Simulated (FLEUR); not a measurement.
# HoS: parallel and opposed starts, part 3 of 3

Aim: find out whether HoS carries moments, and which collinear order costs least.

FLEUR MaX-R8.1; PBE with U = 6 eV on Ho f; all-electron FLAPW, Dirac cores, scalar-relativistic bands.

So far, largest spin moment in the muffin-tin sphere (μB): step 2 (order 1, typed as ferro +) 3.93; step 3 (run 2 (antiferro q=(0,1/2,1/2) +-)) 3.96; step 4 (start 3: antiferro q=(0,0,1/2) +-) 3.99.

### Step 6. Spin–orbit coupling, moments along [001]

Level of this step: PBE with U = 6 eV on Ho f; all-electron FLAPW, Dirac cores, scalar-relativistic bands with spin-orbit coupling (FLEUR).

Spin–orbit coupling ties the spins to the lattice and lets orbital moments form.

A new self-consistent run of the start antiferro q=(0,0,1/2) +-, with the moments along z. Here n_mmp_mat seeds f states of whole m by Hund's three rules.

inp.xml reads:

```
<?xml version="1.0" encoding="UTF-8" standalone="no"?>
<fleurInput fleurInputVersion="0.39">
   <comment>
      HoS
   </comment>
   <calculationSetup>
      <cutoffs Kmax="3.77" Gmax="11.3" GmaxXC="11.3" numbands="134"/>
      <scfLoop itmax="130" minDistance="0.0001" maxIterBroyd="15" imix="Anderson" alpha="0.05" precondParam="0.0" spinf="2.0" sdNocoIR="T"/>
      <coreElectrons ctail="T" frcor="F" kcrel="0" coretail_lmax="0"/>
      <xcFunctional name="pbe" relativisticCorrections="F"/>
      <magnetism jspins="2"/>
      <soc l_soc="T" theta="0.0" phi="0.0" spav="F"/>
      <expertModes spex="0" secvar="F"/>
      <geometryOptimization l_f="F" forcealpha="1.0" forcemix="BFGS" epsdisp="0.00001" epsforce="0.00001"/>
      <ldaU l_linMix="F" mixParam="0.05" spinf="1.0"/>
   </calculationSetup>
   <cell>
      <bzIntegration valenceElectrons="54.0" mode="hist" fermiSmearingEnergy="0.00293995">
         <kPointListSelection listName="default-1"/>
         <xi:include xmlns:xi="http://www.w3.org/2001/XInclude" href="kpts.xml"> </xi:include>
      </bzIntegration>
      <xi:include xmlns:xi="http://www.w3.org/2001/XInclude" href="sym.xml"> </xi:include>
      <bulkLattice scale="1.0">
         <bravaisMatrix>
            <row-1>    0.0000000000000000     5.1636766354694998     5.1636766354694998</row-1>
            <row-2>    5.1636766354694998     0.0000000000000000     5.1636766354694998</row-2>
            <row-3>   10.3273532709389997    10.3273532709389997     0.0000000000000000</row-3>
         </bravaisMatrix>
      </bulkLattice>
   </cell>
   <atomSpecies>
      <species name="Holmium (H4.000" element="Ho" atomicNumber="67">
         <mtSphere radius="2.8" gridPoints="925" logIncrement="0.014"/>
         <atomicCutoffs lmax="10" lnonsphr="8"/>
         <electronConfig flipSpins="F">
            <coreConfig>(1s1/2) (2s1/2) (2p1/2) (2p3/2) (3s1/2) (3p1/2) (3p3/2) (4s1/2) (3d3/2) (3d5/2) (4p1/2) (4p3/2) (4d3/2) (4d5/2)</coreConfig>
            <valenceConfig>(5s1/2) (5p1/2) (5p3/2) (6s1/2) (4f5/2) (4f7/2)</valenceConfig>
            <stateOccupation state="(4f5/2)" spinUp="3.0" spinDown="1.7142857142857"/>
            <stateOccupation state="(4f7/2)" spinUp="4.0" spinDown="2.2857142857143"/>
         </electronConfig>
         <energyParameters s="6" p="6" d="5" f="4"/>
         <ldaU l="3" U="6.0" J="0.0" l_amf="F"/>
         <lo type="SCLO" l="0" n="5" eDeriv="0"/>
         <lo type="SCLO" l="1" n="5" eDeriv="0"/>
      </species>
      <species name="Holmium (H-4.000" element="Ho" atomicNumber="67">
         <mtSphere radius="2.8" gridPoints="925" logIncrement="0.014"/>
         <atomicCutoffs lmax="10" lnonsphr="8"/>
         <electronConfig flipSpins="F">
            <coreConfig>(1s1/2) (2s1/2) (2p1/2) (2p3/2) (3s1/2) (3p1/2) (3p3/2) (4s1/2) (3d3/2) (3d5/2) (4p1/2) (4p3/2) (4d3/2) (4d5/2)</coreConfig>
            <valenceConfig>(5s1/2) (5p1/2) (5p3/2) (6s1/2) (4f5/2) (4f7/2)</valenceConfig>
            <stateOccupation state="(4f5/2)" spinUp="1.7142857142857" spinDown="3.0"/>
            <stateOccupation state="(4f7/2)" spinUp="2.2857142857143" spinDown="4.0"/>
         </electronConfig>
         <energyParameters s="6" p="6" d="5" f="4"/>
         <ldaU l="3" U="6.0" J="0.0" l_amf="F"/>
         <lo type="SCLO" l="0" n="5" eDeriv="0"/>
         <lo type="SCLO" l="1" n="5" eDeriv="0"/>
      </species>
      <species name="Sulfur (S)" element="S" atomicNumber="16">
         <mtSphere radius="1.99" gridPoints="659" logIncrement="0.018"/>
         <atomicCutoffs lmax="8" lnonsphr="6"/>
         <electronConfig flipSpins="F">
            <coreConfig>(1s1/2) (2s1/2) (2p1/2) (2p3/2)</coreConfig>
            <valenceConfig>(3s1/2) (3p1/2) (3p3/2)</valenceConfig>
            <stateOccupation state="(3p1/2)" spinUp="0.666667" spinDown="0.666667"/>
            <stateOccupation state="(3p3/2)" spinUp="1.333333" spinDown="1.333333"/>
         </electronConfig>
         <energyParameters s="3" p="3" d="3" f="4"/>
      </species>
   </atomSpecies>
   <atomGroups>
      <atomGroup species="Holmium (H4.000">
         <relPos label="                   1">.0000000000 .0000000000 .0000000000</relPos>
         <force calculate="T" relaxXYZ="TTT"/>
      </atomGroup>
      <atomGroup species="Holmium (H-4.000">
         <relPos label="                   2">.0000000000 .0000000000 1.000/2.000</relPos>
         <force calculate="T" relaxXYZ="TTT"/>
      </atomGroup>
      <atomGroup species="Sulfur (S)">
         <relPos label="                   3">1.000/2.000 1.000/2.000 1.000/4.000</relPos>
         <relPos label="                   4">1.000/2.000 1.000/2.000 -1.000/4.000</relPos>
         <force calculate="T" relaxXYZ="TTT"/>
      </atomGroup>
   </atomGroups>
   <output dos="F" band="F" slice="F">
      <bandDOS minEnergy="-.5*Htr" maxEnergy="0.5*Htr" sigma="0.015" storeEVData="T"/>
      <plotting iplot="0" polar="F">
         <plot TwoD="T" vec1="  1.0  0.0  0.0" vec2="  0.0  1.0  0.0" vec3="  0.0  0.0  1.0" zero="  0.0  0.0  0.0" file="plot"/>
      </plotting>
      <moessbauerParams electricFieldGradient="F" isomerShift="F" coreHyperfine="F" valenceHyperfine="F"/>
   </output>
</fleurInput>
```

crystal.txt reads:

```
HoS
&input film=F cartesian=F /
0.00000000000  2.73250000000  2.73250000000
2.73250000000  0.00000000000  2.73250000000
5.46500000000  5.46500000000  0.00000000000
1.8897261246
1.0 1.0 1.0

4
67 0.00000000000  0.00000000000  0.00000000000 : 4.000
67 0.00000000000  0.00000000000  0.50000000000 : -4.000
16 0.50000000000  0.50000000000  0.25000000000
16 0.50000000000  0.50000000000  0.75000000000

&soc 0.0000000 0.0000000 /
&kpt div1=8 div2=8 div3=4 gamma=T /
```

On the command line:

```
$ OMP_NUM_THREADS=1 inpgen -f crystal.txt > inpgen.log  # inp.xml is then edited as shown
$ OMP_NUM_THREADS=1 mpirun -n 4 fleur_MPI > fleur.log
```

The log of the run:

```text
[banner, memory and clock lines left out]
Welcome to FLEUR        (www.flapw.de)
      MaX-Release 8.1          (www.max-centre.eu)

 ========== k-point set info ==========
 Selected k-point list: default-1
 k-point list type: mesh
 8 x 8 x 4
 Number of k points: 132

 [... set-up left out ...]
 Iteration:     1   Distance:      36.96955617 me/bohr^3
 Iteration:     2   Distance:      30.64719336 me/bohr^3
 Iteration:     3   Distance:      27.99706538 me/bohr^3
 Iteration:     4   Distance:      29.32807673 me/bohr^3
 Iteration:     5   Distance:      18.47654557 me/bohr^3
 Iteration:     6   Distance:       7.37813229 me/bohr^3
 Iteration:     7   Distance:      15.94183756 me/bohr^3
 Invalid elements in DFT+U matrix after mixing:
 Reset of history
 Iteration:     8   Distance:      15.25036371 me/bohr^3
[... lines left out ...]
[... 18 iterations left out ...]
[... lines left out ...]
 Iteration:    33   Distance:       2.69209557 me/bohr^3
 Iteration:    34   Distance:       2.25349656 me/bohr^3
 Iteration:    35   Distance:       0.66445588 me/bohr^3
 Iteration:    36   Distance:       2.85038526 me/bohr^3
 Iteration:    37   Distance:       3.22939324 me/bohr^3
 Iteration:    38   Distance:       2.51439397 me/bohr^3

--- out.xml (last complete iteration) ---
<iteration numberForCurrentRun="   37" overallNumber="   37">
         [... left out ...]
         <bandgap value="0.0000000004" units="eV"/>
         <sumValenceSingleParticleEnergies value="-3.7157472388" units="Htr"/>
         <FermiEnergy value="0.3708185178" units="Htr"/>
         [... left out ...]
         <magneticMomentsInMTSpheres units="muBohr">
            <globalMagMoment atomType="1" vec="0.00000   0.00000   3.41563"/>
            <globalMagMoment atomType="2" vec="0.00000   0.00000  -3.42512"/>
            <globalMagMoment atomType="3" vec="0.00000   0.00000   0.00000"/>
         </magneticMomentsInMTSpheres>
         <orbitalMomentsInMTSpheres units="muBohr">
            <globalMagMoment atomType="1" vec="-0.00295  -0.00295   5.88914"/>
            <globalMagMoment atomType="2" vec="0.00252   0.00252  -5.88907"/>
            <globalMagMoment atomType="3" vec="0.00000   0.00000   0.00000"/>
         </orbitalMomentsInMTSpheres>
         [... left out ...]
         <totalEnergy value="   -26055.7883153893" units="Htr">
            <sumOfEigenvalues value="   -15924.3182422560">
               <coreElectrons value="-15920.6024950172"/>
               <valenceElectrons value="-3.7157472388"/>
            </sumOfEigenvalues>
         [... left out ...]
            <freeEnergy value="-26055.7918104769"/>
            <extrapolationTo0K value="-26055.7900629331"/>
         </totalEnergy>
         [... left out ...]
         <ldaUDensityMatrixConvergence>
            <distance spin="1" distance="0.089056"/>
            <distance spin="2" distance="0.079204"/>
         </ldaUDensityMatrixConvergence>
         <densityConvergence units="me/bohr^3">
            <chargeDensity spin="1" distance="2.3721342816"/>
            <chargeDensity spin="2" distance="2.0782114245"/>
            <overallChargeDensity distance="3.2293932418"/>
            <spinDensity distance="3.0761968141"/>
         </densityConvergence>
      </iteration>
```

The job ended after 19 min (4 MPI ranks of Arm Neoverse V2, shared host; peak memory 1.1 GiB).

The run was cut off at its time limit.

After 38 cycles the density distance stands at 2.5 me/bohr³, above the threshold of 0.0001.

### Step 7. What came out

* lowest state found: antiferromagnetic (typed antiferro q=(0,0,1/2) +-)
* largest site spin moment: 3.99 μB
* next finished state: antiferromagnetic, 4.90 meV a seeded atom higher

In words: The lowest state found is antiferromagnetic, reached from the start antiferro q=(0,0,1/2) +-, with moments up to 3.99 μB. The next finished state costs 4.9 meV a seeded atom. The self-consistent run with spin–orbit coupling gave no result. This is the lowest of 3 finished starts, no proof of the ground state. Open f shells have many stationary orbital fillings, so the state need not be the lowest, and spin-only moments miss the orbital part.

[Logs and program files are shortened in this print: banners, set-up blocks, solver, clock and traceback lines can be left out without a mark of their own.]

[Logs are printed without paths, hosts, clocks, repeated set-up lines and the standing remarks that a program may print on its own settings, such as how far it seeks lower states.]

[Hosts, paths, dates, database ids (printed as entryN), source tags and the programs' standing remarks are cut or masked in the printed files.]

[Where a cell is said to come from a database of computed structures, the database is the Materials Project.]
